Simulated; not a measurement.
## Lattice dynamics of TiNi (Pm-3m)

How does TiNi (Pm-3m) vibrate, and is this structure a minimum?

Main program and level: unnamed code; DFT PBEsol, scalar-relativistic, plane waves, PAW.

## 1. Starting point

Symmetry: Pm-3m, No. 221, cubic system. The conventional cell has a = 2.988 Å, b = 2.988 Å, c = 2.988 Å, α = 90.00°, β = 90.00°, γ = 90.00°. Nearest to Ti lie 8 Ni at 2.59 Å. Nearest to Ni lie 8 Ti at 2.59 Å. Farther neighbours are not listed.

Coordinates:

```cif
data_structure
_symmetry_space_group_name_H-M 'Pm-3m'
_symmetry_Int_Tables_number 221
_cell_length_a 2.9881
_cell_length_b 2.9881
_cell_length_c 2.9881
_cell_angle_alpha 90.000
_cell_angle_beta 90.000
_cell_angle_gamma 90.000
_cell_volume 26.68
loop_
_atom_site_label
_atom_site_type_symbol
_atom_site_symmetry_multiplicity
_atom_site_Wyckoff_symbol
_atom_site_fract_x
_atom_site_fract_y
_atom_site_fract_z
_atom_site_occupancy
Ti1 Ti 1 b 0.50000 0.50000 0.50000 1
Ni1 Ni 1 a 0.00000 0.00000 0.00000 1
```

## 2. Relaxation

Harmonic phonons are second derivatives at a point where the forces vanish, and they are wanted at zero stress, so atoms and cell are relaxed first.

input.yaml

```yaml
crystal:
  lattice:
    - [2.98806613, 0.0, 0.0]
    - [0.0, 2.98806613, 0.0]
    - [0.0, 0.0, 2.98806613]
  atoms:
    - { symbol: Ti, position: [0.5, 0.5, 0.5] }
    - { symbol: Ni, position: [0.0, 0.0, 0.0] }
kpoints:
  mp_grid: { grid: [12, 12, 12] }
hamiltonian:
  xc: pbesol
scf:
  occupations: { method: gaussian, width: 0.1 }
output:
  forces: true
  stress: true
  eigenvalues: true
relax:
  adjacent_minimum: "off"
  f_tol: 0.005
  max_steps: 80
  cell: { stress_tol: 0.05 }
```

The run is started by

```
> dft run input.yaml --threads 4 --pin off --max-ram 7168MiB --backend cpu --events-out ev --progress --plain --runs-dir out
```

Numbers of over 12 decimals in the logs are rounded to 6 here.

Output:

```text
Engine: dft, aarch64-unknown-linux-gnu
Pseudopotentials: kind: paw
Pseudopotential: Ti, paw, valence charge 12, recommended cutoff 420 eV (normal), Ti.paw
Pseudopotential: Ni, paw, valence charge 18, recommended cutoff 420 eV (normal), Ni.paw
Functional definition: PBEsol
  exchange = pbesol_x
  correlation = pbesol_c
Crystal: 2 atoms, lattice volume = 26.679 Å³
Basis set: ecut = 420 eV, 485 PW (Γ), exchange–correlation on 40×40×40 points (8 copies of the dense FFT grid, shifted against one another)
Bands: 19, of which v1, the nominal top of the filled ones, is band 15 counted from 1 (14 counted from 0)
Symmetry: 48 space group operations
Space group: Pm-3m (ITA 221), of the structure as read, at distance tolerance 3.0e-5 Å
k-points: 84 of 1728
Non-local potential: Ti, projectors of the file, l = 0: 3, l = 1: 2, l = 2: 3, l = 3: 1
Non-local potential: Ni, projectors of the file, l = 0: 3, l = 1: 2, l = 2: 3, l = 3: 1
PAW form: soft (Blöchl's): semilocal exchange-correlation on the pseudo side does not see the compensation charge
PAW frozen core: Ti, regenerated for the run's functional, and the local potential with it (the file was generated under x = pbe(κ = 0.804, μ = 0.219515), c = pbe(β = 0.066725))
PAW frozen core: Ni, regenerated for the run's functional, and the local potential with it (the file was generated under x = pbe(κ = 0.804, μ = 0.219515), c = pbe(β = 0.066725))
PAW one-centre angular grid: Ti, 590 points (default); XC on 64 Gauss nodes
PAW one-centre angular grid: Ni, 590 points (default); XC on 64 Gauss nodes
Initial density: superposition of atomic densities (neutral atoms: chi_scale 0, normalization atom), corrected by the library's trained network
Initial wavefunctions: pseudopotential atomic-orbital guess
Functional: x = pbesol(κ = 0.804, μ = 0.123457), c = pbesol(β = 0.046)
SCF iter   1: F=—  HF=-8279.618130 eV  |F-HF|=—  |Δ(HF+E_count)|=         —  Δρ=2.90e-2  dr2=1.50e-1  ethr=1.77e-3  ⟨swp⟩=3.8  Hψ=5987  notcnv=0
preconditioner: auto → none  [metal: Δε(μ)=0.017 eV  Ē_g=4.061 eV  σ=0.100 eV  W_gap=0.09  n_scr=6 (ndim 8)  ℏωp=26.9 eV  f_vac=0.000  D(μ)=3.36/eV (n_scr^D=56)  sad-step TF]
SCF iter   2: F=—  HF=-8279.604931 eV  |F-HF|=—  |Δ(HF+E_count)|=   1.32e-2  Δρ=8.94e-3  dr2=1.67e-2  ethr=4.98e-4  ⟨swp⟩=2.0  Hψ=2564  notcnv=0
SCF iter   3: F=—  HF=-8279.603414 eV  |F-HF|=—  |Δ(HF+E_count)|=   1.52e-3  Δρ=1.78e-3  dr2=6.51e-4  ethr=5.57e-5  ⟨swp⟩=1.0  Hψ=1596  notcnv=0
SCF iter   4: F=—  HF=-8279.603367 eV  |F-HF|=—  |Δ(HF+E_count)|=   4.74e-5  Δρ=1.81e-4  dr2=2.51e-6  ethr=2.17e-6  ⟨swp⟩=1.6  Hψ=1732  notcnv=0
SCF iter   5: F=—  HF=-8279.603397 eV  |F-HF|=—  |Δ(HF+E_count)|=   3.05e-5  Δρ=2.93e-5  dr2=1.06e-7  ethr=8.36e-9  ⟨swp⟩=2.1  Hψ=2818  notcnv=0
SCF iter   6: F=-8279.603397 eV  HF=-8279.603397 eV  |F-HF|=2.06e-8  |Δ(HF+E_count)|=   1.04e-8  Δρ=1.13e-5  dr2=2.14e-8  ethr=3.33e-10  ⟨swp⟩=5.1  Hψ=6938  notcnv=0
SCF 1 converged in 6 iterations: F = -8279.603397 eV  dr2 = 2.14e-8
  greatest PAW one-centre occupation: 1.001 electrons in one spin orbital (limit 2), on the Ni atom at site 1 (counted from 0), in its partial waves of l = 1
relax step   1: F+E_penalty+E_count = -8279.60339732 eV  Δ(F+E_penalty+E_count) = +0.000e0 eV  max|allowed force component| = 3.566e-29 eV/Å  Δτ_max = 0.0000 Å  P = -3.100 GPa  Ω = 26.679 Å³  (6 SCF iters, dr2 threshold 1.00e-7 eV, accepted)
Crystal: 2 atoms, lattice volume = 26.200 Å³
Initial density: handed on by an earlier stage of this run
Initial wavefunctions: those handed on with the density
iter 1 solved again at ethr=2.13e-5 eV; its pass at ethr=3.10e-3 eV (dr2=6.38e-3 eV) is discarded
SCF iter   1: F=—  HF=-8279.608715 eV  |F-HF|=—  |Δ(HF+E_count)|=         —  Δρ=5.46e-3  dr2=5.90e-3  ethr=2.13e-5  ⟨swp⟩=1.0  Hψ=8103  notcnv=0
preconditioner: auto → none  [metal: Δε(μ)=0.010 eV  Ē_g=4.159 eV  σ=0.100 eV  W_gap=0.06  n_scr=6 (ndim 8)  ℏωp=27.1 eV  f_vac=0.000  D(μ)=3.39/eV (n_scr^D=56)]
SCF iter   2: F=—  HF=-8279.608291 eV  |F-HF|=—  |Δ(HF+E_count)|=   4.24e-4  Δρ=1.04e-3  dr2=3.45e-4  ethr=1.97e-5  ⟨swp⟩=1.1  Hψ=1622  notcnv=0
SCF iter   3: F=—  HF=-8279.608254 eV  |F-HF|=—  |Δ(HF+E_count)|=   3.66e-5  Δρ=5.71e-4  dr2=7.61e-5  ethr=1.15e-6  ⟨swp⟩=1.8  Hψ=1809  notcnv=0
SCF iter   4: F=—  HF=-8279.608265 eV  |F-HF|=—  |Δ(HF+E_count)|=   1.05e-5  Δρ=5.09e-5  dr2=2.24e-7  ethr=2.54e-7  ⟨swp⟩=1.1  Hψ=1609  notcnv=0
iter 5 did not close the SCF: its close was put off for the readings that it lacked (scf_convergence_deferred on its scf_iter line)
SCF iter   5: F=-8279.608265 eV  HF=-8279.608265 eV  |F-HF|=1.97e-8  |Δ(HF+E_count)|=   9.88e-8  Δρ=9.18e-6  dr2=1.60e-8  ethr=7.47e-10  ⟨swp⟩=2.1  Hψ=2434  notcnv=0
SCF iter   6: F=-8279.608265 eV  HF=-8279.608265 eV  |F-HF|=9.33e-10  |Δ(HF+E_count)|=   1.66e-9  Δρ=1.97e-6  dr2=7.26e-10  ethr=5.32e-11  ⟨swp⟩=2.0  Hψ=4852  notcnv=0
SCF 2 converged in 6 iterations: F = -8279.608265 eV  dr2 = 7.26e-10
relax step   2: F+E_penalty+E_count = -8279.60826474 eV  Δ(F+E_penalty+E_count) = -4.867e-3 eV  max|allowed force component| = 1.065e-29 eV/Å  Δτ_max = 0.0000 Å  P = -0.048 GPa  Ω = 26.200 Å³  energy of the carried Pulay correction = +9.275e-5 eV  (6 SCF iters, dr2 threshold 2.00e-7 eV, accepted)
Initial wavefunctions: pseudopotential atomic-orbital guess (no wavefunctions were taken with the density)
iter 1 solved again at ethr=1.30e-9 eV; its pass at ethr=3.10e-3 eV (dr2=3.90e-7 eV) is discarded
SCF iter   1: F=—  HF=-8279.608163 eV  |F-HF|=—  |Δ(HF+E_count)|=         —  Δρ=1.95e-5  dr2=1.69e-8  ethr=1.30e-9  ⟨swp⟩=4.0  Hψ=11786  notcnv=0
preconditioner: auto → none  [metal: Δε(μ)=0.011 eV  Ē_g=4.169 eV  σ=0.100 eV  W_gap=0.06  n_scr=6 (ndim 8)  ℏωp=27.1 eV  f_vac=0.000  D(μ)=3.42/eV (n_scr^D=56)]
SCF iter   2: F=—  HF=-8279.608175 eV  |F-HF|=—  |Δ(HF+E_count)|=   1.21e-5  Δρ=8.89e-6  dr2=2.94e-9  ethr=5.62e-11  ⟨swp⟩=2.6  Hψ=2917  notcnv=0
SCF iter   3: F=—  HF=-8279.608175 eV  |F-HF|=—  |Δ(HF+E_count)|=   3.37e-9  Δρ=3.46e-6  dr2=7.63e-10  ethr=9.81e-12  ⟨swp⟩=2.0  Hψ=2134  notcnv=0
SCF iter   4: F=—  HF=-8279.608175 eV  |F-HF|=—  |Δ(HF+E_count)|=  2.93e-10  Δρ=3.27e-7  dr2=6.28e-12  ethr=2.54e-12  ⟨swp⟩=2.0  Hψ=2132  notcnv=0
iter 5 did not close the SCF: its close was put off for the readings that it lacked (scf_convergence_deferred on its scf_iter line)
SCF iter   5: F=-8279.608175 eV  HF=-8279.608175 eV  |F-HF|=5.46e-12  |Δ(HF+E_count)|=  5.46e-12  Δρ=5.72e-8  dr2=5.55e-13  ethr=1.00e-12  ⟨swp⟩=1.0  Hψ=1596  notcnv=0
iter 6 did not close the SCF: its close was put off for the readings that it lacked (scf_convergence_deferred on its scf_iter line)
SCF iter   6: F=-8279.608175 eV  HF=-8279.608175 eV  |F-HF|=3.64e-12  |Δ(HF+E_count)|=  1.82e-12  Δρ=8.99e-9  dr2=1.23e-14  ethr=1.00e-12  ⟨swp⟩=1.0  Hψ=1596  notcnv=0
iter 7 did not close the SCF: its close was put off for the readings that it lacked (scf_convergence_deferred on its scf_iter line)
SCF iter   7: F=-8279.608175 eV  HF=-8279.608175 eV  |F-HF|=1.82e-12  |Δ(HF+E_count)|=  1.82e-12  Δρ=6.99e-10  dr2=4.80e-17  ethr=1.00e-12  ⟨swp⟩=1.0  Hψ=1596  notcnv=0
iter 8 did not close the SCF: its close was put off for the readings that it lacked (scf_convergence_deferred on its scf_iter line)
SCF iter   8: F=-8279.608175 eV  HF=-8279.608175 eV  |F-HF|=1.82e-12  |Δ(HF+E_count)|=  3.64e-12  Δρ=2.83e-10  dr2=1.35e-17  ethr=1.00e-12  ⟨swp⟩=1.0  Hψ=1596  notcnv=0
SCF iter   9: F=-8279.608175 eV  HF=-8279.608175 eV  |F-HF|=1.82e-12  |Δ(HF+E_count)|=  1.82e-12  Δρ=2.36e-11  dr2=1.00e-19  ethr=1.00e-12  ⟨swp⟩=2.3  Hψ=4013  notcnv=0
SCF 3 converged in 9 iterations: F = -8279.608175 eV  dr2 = 1.00e-19
relax step   3: F+E_penalty+E_count = -8279.60817527 eV  Δ(F+E_penalty+E_count) = +8.947e-5 eV  max|allowed force component| = 2.317e-30 eV/Å  Δτ_max = 0.0000 Å  P = -0.046 GPa  Ω = 26.200 Å³  stress off target by 4.59e-2 GPa  SCF on the basis re-selected at this cell (its energy is not comparable with the rows above)  (9 SCF iters)
basis re-selected at this cell: Δ(F+E_penalty+E_count) = +8.947e-5 eV, ΔP = +0.002 GPa vs the last step (what re-selecting the basis moved, of the pressure what is left beyond the Pulay correction that the steps carried, after the strain that the cell walked since its last selection, with what the two solves' SCF thresholds leave and, on support functions, any second-order correction that the steps lacked; it is no m [...]
SCF converged after 9 iterations
Free energy (F): -8279.608175 eV
Harris-Foulkes:  -8279.608175 eV  (|F-HF|=1.82e-12)
Internal energy: -8279.591096 eV  (E = F + TS)
E sigma→0 (E₀):  -8279.599636 eV
Entropy (-TS):   -0.017079 eV (-8.540 meV/atom)
Fermi energy:    16.712311 eV
--- Per-component energies (eV) ---
  E_band       = -437.918452
  E_kinetic    = 557.305156
  E_local      = -4531.972671  (includes V_loc(G=0)·N_el)
  E_nonlocal   = 642.840571
  E_hartree    = 1908.969370
  E_xc         = -182.553506
  E_vxc        = -232.659128  (∫ρ·V_xc dr)
  E_paw        = -2615.838086  (= ΣΔE_a)
  E_vpaw       = -691.371676  (= ΣTr[D̂ρ^β])
  E_aug_tail   = 0.000556  (compensation charges beyond the density's cutoff)
  E_ewald      = -4058.679159
  E_core_change = 0.336673  (= ΣΔE_core)
  E_smearing   = -0.017079  (= −TS)
  E_closure    = -0.000000  (closes the sum)
  Σ components = -8279.608175   (vs F -8279.608175, Δ=0.00e0)
--- Forces (eV/Å), atoms counted from 1 ---
  atom   1  Ti    -0.00000000     0.00000000     0.00000000
  atom   2  Ni     0.00000000     0.00000000     0.00000000
  max |Σ_I F_I| component: 4.83e-30 eV/Å
--- Stress (GPa, compression-positive) ---
       -0.045863       0.000000       0.000000
        0.000000      -0.045863       0.000000
        0.000000       0.000000      -0.045863
  P = ⅓ Tr σ = -0.0459 GPa (-0.459 kbar)
--- Band table (eV; the first three rows and the last of 84) ---
  k-point 0: bands = [... 11 lower, 14.6531, 14.6531, 14.6531, 17.1658, 17.1658, 19.3941, 19.3941, 19.3941]
  k-point 1: bands = [... 11 lower, 14.6433, 14.6433, 14.6727, 17.1061, 17.1892, 19.2037, 19.2037, 19.3704]
  k-point 2: bands = [... 11 lower, 14.6182, 14.6182, 14.7273, 16.9326, 17.2279, 18.7465, 18.7465, 19.3045]
  k-point 83: bands = [... 11 lower, 14.4628, 14.4628, 14.4628, 15.4093, 15.4093, 19.9463, 19.9463, 22.9325]
--- Relaxed structure (2 steps of the walk, 2 accepted, 1 SCFs on fresh bases) ---
  F+E_penalty+E_count = -8279.60817527 eV   max|allowed force component| = 2.317e-30 eV/Å   (the final SCF, on the basis selected at the relaxed cell)
  cell:  # Å, volume = 26.2002 Å³
    - [2.970080, 0, 0]
    - [0, 2.970080, 0.0]
    - [0, 0.0, 2.970080]
  atoms:
    - { symbol: Ti, position: [0.5, 0.5, 0.5] }
    - { symbol: Ni, position: [0, 0, 0] }
```

It took 2.4 s on 4 threads of Arm Neoverse V2, shared host; peak memory 0.35 GiB.

This run has no spin polarisation, although Ni can carry a moment.

The steps of the relaxation:

| step | energy less that of the first step (eV) | largest force component (eV/Å) | pressure (GPa) | volume (Å³) |
| --- | --- | --- | --- | --- |
| 1 | 0.0000 | 0.0000 | -3.10 | 26.68 |
| 2 | -0.0049 | 0.0000 | -0.05 | 26.20 |
| 3* | -0.0048 | 0.0000 | -0.05 | 26.20 |

Relaxation steps marked * repeat the geometry before them on a plane-wave basis chosen anew for their cell, so energy and pressure can jump there.

The run keeps the 48 symmetry operations that it works with, so distortions that break them were not tested.

| conventional cell, symmetrised | before | after | change |
| --- | --- | --- | --- |
| a (Å) | 2.988 | 2.970 | -0.6 % |
| b (Å) | 2.988 | 2.970 | -0.6 % |
| c (Å) | 2.988 | 2.970 | -0.6 % |
| volume (Å³/atom) | 13.34 | 13.10 | -1.8 % |

The relaxed structure:

```xyz
2
Lattice="2.9701 0.0000 0.0000 0.0000 2.9701 0.0000 0.0000 0.0000 2.9701" Properties=species:S:1:pos:R:3 pbc="T T T"
Ti    1.4850    1.4850    1.4850
Ni    0.0000    0.0000    0.0000
```

This step gave:

```
pressure          : -0.04586 GPa
volume per atom   : 13.10 Å³
gap on the k-mesh : 0 eV
```

In this step the volume went from 13.34 to 13.10 Å³/atom.

## 3. Relaxing to small forces for the phonons

Phonons need a cell at rest on their own settings, so the relaxation is repeated with tight tolerances on forces and stress, using the mesh and the filling of the phonon run that follows.

input.yaml, the sections that differ from step 2:

```yaml
crystal:
  lattice:
    - [2.9700801592, 0.0, 0.0]
    - [0.0, 2.9700801592, 0.0]
    - [0.0, 0.0, 2.9700801592]
  atoms:
    - { symbol: Ti, position: [0.5, 0.5, 0.5] }
    - { symbol: Ni, position: [0.0, 0.0, 0.0] }
scf:
  occupations: { method: methfessel_paxton, width: 0.15 }
relax:
  adjacent_minimum: "off"
  f_tol: 0.001
  max_steps: 60
  cell: { stress_tol: 0.01 }
# kpoints, hamiltonian, output: as in step 2
```

Output:

```text
[...]
Crystal: 2 atoms, lattice volume = 26.200 Å³
Basis set: ecut = 420 eV, 485 PW (Γ), exchange–correlation on 40×40×40 points (8 copies of the dense FFT grid, shifted against one another)
Bands: 19, of which v1, the nominal top of the filled ones, is band 15 counted from 1 (14 counted from 0)
Symmetry: 48 space group operations
[...]
k-points: 84 of 1728
[...]
k-point 83: bands = [... 11 lower, 14.4703, 14.4703, 14.4703, 15.4177, 15.4177, 19.9565, 19.9565, 22.9456]
--- Relaxed structure (2 steps of the walk, 2 accepted, 1 SCFs on fresh bases) ---
[...]
cell:  # Å, volume = 26.1877 Å³
    - [2.969610, 0, 0]
    - [0, 2.969610, 0.0]
    - [0, 0.0, 2.969610]
  atoms:
    - { symbol: Ti, position: [0.5, 0.5, 0.5] }
    - { symbol: Ni, position: [0, 0, 0] }
[key lines of the parts left out:]
SCF converged after 5 iterations
Free energy (F): -8279.600941 eV
Fermi energy:    16.723694 eV
P = ⅓ Tr σ = -0.0044 GPa (-0.044 kbar)
```

It took 2.4 s on 4 threads; peak memory 0.35 GiB.

Little changed from the start: no atom moved by 0.005 Å and no cell edge by 0.1 %.

This step gave:

| Property | Result |
| --- | --- |
| pressure | -0.004372 GPa |
| volume per atom | 13.09 Å³ |

The forces vanish by symmetry and the pressure is -0.004 GPa, within the tolerances set. The cell now holds 13.09 Å³/atom.

## 4. Modes at Γ

The zone centre comes first: it holds the modes that light can see, as far as symmetry allows. No field response is asked, since the mesh shows no gap.

input.yaml, the sections that differ from step 3:

```yaml
crystal:
  lattice:
    - [2.9696097514, 0.0, 0.0]
    - [0.0, 2.9696097514, 0.0]
    - [0.0, 0.0, 2.9696097514]
  atoms:
    - { symbol: Ti, position: [0.5, 0.5, 0.5] }
    - { symbol: Ni, position: [0.0, 0.0, 0.0] }
output:
  eigenvalues: true
phonons:
  method: dfpt
# kpoints, hamiltonian, scf: as in step 3
# relax: removed
```

Output:

```text
[...]
Crystal: 2 atoms, lattice volume = 26.188 Å³
Basis set: ecut = 420 eV, 485 PW (Γ), exchange–correlation on 40×40×40 points (8 copies of the dense FFT grid, shifted against one another)
Bands: 19, of which v1, the nominal top of the filled ones, is band 15 counted from 1 (14 counted from 0)
Symmetry: 48 space group operations
k-points: 196 of 1728 (irreducible under 8 space group operations, time reversal used)
[...]
SCF iter   1: F=—  HF=-8279.616033 eV  |F-HF|=—  |Δ(HF+E_count)|=         —  Δρ=2.95e-2  dr2=1.51e-1  ethr=1.77e-3  ⟨swp⟩=4.0  Hψ=13662  notcnv=0
[...]
SCF iter   8: F=-8279.600941 eV  HF=-8279.600941 eV  |F-HF|=1.82e-12  |Δ(HF+E_count)|=  9.09e-12  S|Δr|=    0.00e0  Δρ=9.87e-8  dr2=1.95e-12  ethr=1.00e-12  ⟨swp⟩=5.4  Hψ=16543  notcnv=0
SCF 1 converged in 8 iterations: F = -8279.600941 eV  dr2 = 1.95e-12
[...]
DFPT response loops at Γ: preconditioner auto → Kerker (q_TF=auto, 2.791 Å⁻¹) (partly filled bands, converged f_vac=0.000); β = 1.00, the filter's whole step (`scf.mixing.beta` (0.50) is not read by the response loops under this deck's `scf.mixing.preconditioner`; to damp them name `kerker` or `kerker_dos`, under which they read `scf.mixing.beta`, and type it under 1.00, their step now; both keys bind the ground state too); Broyden in place of MSR1
SCF converged after 8 iterations
[...]
Free energy (F): -8279.600941 eV
[...]
Internal energy: -8279.596574 eV  (E = F + TS)
E sigma→0 (E₀):  -8279.599850 eV
Entropy (-TS):   -0.004367 eV (-2.184 meV/atom)
Fermi energy:    16.723694 eV
Step filling:    the computed levels leave a gap of 0.0000 eV = 0.0 smearing widths at the electron count; against every level under it full and every level over it empty, smearing changes F+E_penalty+E_count by -1.884 meV and its σ→0 estimate by -0.792 meV
[...]
--- Band table (eV; the first three rows and the last of 196) ---
  k-point 0: bands = [... 11 lower, 14.6610, 14.6610, 14.6610, 17.1747, 17.1747, 19.4041, 19.4041, 19.4041]
  k-point 1: bands = [... 11 lower, 14.6512, 14.6512, 14.6806, 17.1149, 17.1981, 19.2135, 19.2135, 19.3804]
  k-point 2: bands = [... 11 lower, 14.6261, 14.6261, 14.7353, 16.9412, 17.2369, 18.7561, 18.7561, 19.3144]
  k-point 195: bands = [... 11 lower, 14.4703, 14.4703, 14.4703, 15.4177, 15.4177, 19.9565, 19.9565, 22.9456]
--- Phonons (Γ-DFPT): 2 representative perturbations + reference, on 196 of 1728 k-points (Σ response iterations 7) ---
  k mesh reduced under 8 symmetry operations, with k and −k counted as one. Each operation leaves every solved perturbation unchanged. A smaller set is not used because it would not reduce the number of displacements times k-points to solve
  ASR residual: 9.206e-5 → 0.000e0 eV/Å²; symmetrization residual: 5.168e-6 eV/Å²
  ASR residual per site (eV/Å²): 3.19e-5 9.21e-5
  Γ frequencies (cm⁻¹): 0.00 0.00 0.00 214.90 214.90 214.90
  non-analytic LO–TO correction: not included (Born effective charges unavailable; polar crystals: no LO–TO splitting at Γ)
```

The job ended after 7.3 s (4 threads; peak memory 0.61 GiB).

Reading the cycles: dr2 is the Hartree energy of the density residual (eV), the measure of convergence; HF is the Harris–Foulkes estimate of the energy, which meets the free energy F at convergence.

This step gave:

```
sum-rule residual before enforcement                    : 9.21e-5 eV/Å²
point group                                             : m-3m
highest optical mode at the zone centre (no LO-TO term) : 214.9 cm⁻¹
lowest optical zone-centre mode                         : 214.9 cm⁻¹
```

Patterns of degenerate modes are one choice out of their space. The modes at Γ (shares of kinetic energy by element, %):

| mode | frequency (cm⁻¹) | symmetry | Ti % | Ni % |
| --- | --- | --- | --- | --- |
| 1 | 0.0 | acoustic | 45 | 55 |
| 2 | 0.0 | acoustic | 45 | 55 |
| 3 | 0.0 | acoustic | 45 | 55 |
| 4 | 214.9 | T1u | 55 | 45 |
| 5 | 214.9 | T1u | 55 | 45 |
| 6 | 214.9 | T1u | 55 | 45 |

Displacements in mode 6 (214.9 cm⁻¹), the largest set to 1:
```
Ti1  0.00  0.00  1.00
Ni2  0.00  0.00 -0.82
```

Before it was imposed, the acoustic sum rule was missed by 9.2e-5 eV/Å². Small misses are needed for a sound result but don't prove that mesh and cutoff are converged. The lowest optical mode is real, 215 cm⁻¹.

(Part 1 of 2 ends here.)

[Logs are printed without paths, hosts, clocks, repeated set-up lines and the standing remarks that a program may print on its own settings, such as how far it seeks lower states.]

[Hosts, paths, dates, database ids (printed as entryN), source tags and the programs' standing remarks are cut or masked in the printed files.]
